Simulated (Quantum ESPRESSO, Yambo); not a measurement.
Planning a run of Quantum ESPRESSO 7.5 on TlBr (Pm-3m). The input:

```
&control
  calculation = 'scf'
  prefix = 'x'
  outdir = 'o'
  pseudo_dir = 'pseudo'
/
&system
  ibrav = 0
  nat = 2
  ntyp = 2
  ecutwfc = 76.0
  nbnd = 48
  force_symmorphic = .true.
  noncolin = .true.
  lspinorb = .true.
/
&electrons
  conv_thr = 1e-10
  electron_maxstep = 80
  mixing_beta = 0.5
/
ATOMIC_SPECIES
  Tl 204.38 Tl.upf
  Br 79.904 Br.upf
CELL_PARAMETERS angstrom
  3.9800000000 0.0000000000 0.0000000000
  0.0000000000 3.9800000000 0.0000000000
  0.0000000000 0.0000000000 3.9800000000
ATOMIC_POSITIONS crystal
  Tl 0.0000000000 0.0000000000 0.0000000000
  Br 0.5000000000 0.5000000000 0.5000000000
K_POINTS automatic
  6 6 6 0 0 0
```

```sh
OMP_NUM_THREADS=1 mpirun -n 4 pw.x -nk 4 -in pw.in > pw.out
```

**Question.** How long will it take on 4 MPI ranks of Arm Neoverse V2, shared host, and how much memory?

It took 34 s; on shared hardware allow 17 s to 68 s. Peak host memory was 0.64 GiB.

[Paths, hosts, dates, memory and timing lines, banners, echoed tables and standing remarks are left out of the program output.]

[Logs are printed without paths, hosts, clocks, repeated set-up lines and the standing remarks that a program may print on its own settings, such as how far it seeks lower states.]

[Runs of the session that timed out or met a known fault of the program may be left out.]

[Hosts, paths, dates, database ids (printed as entryN), source tags and the programs' standing remarks are cut or masked in the printed files.]
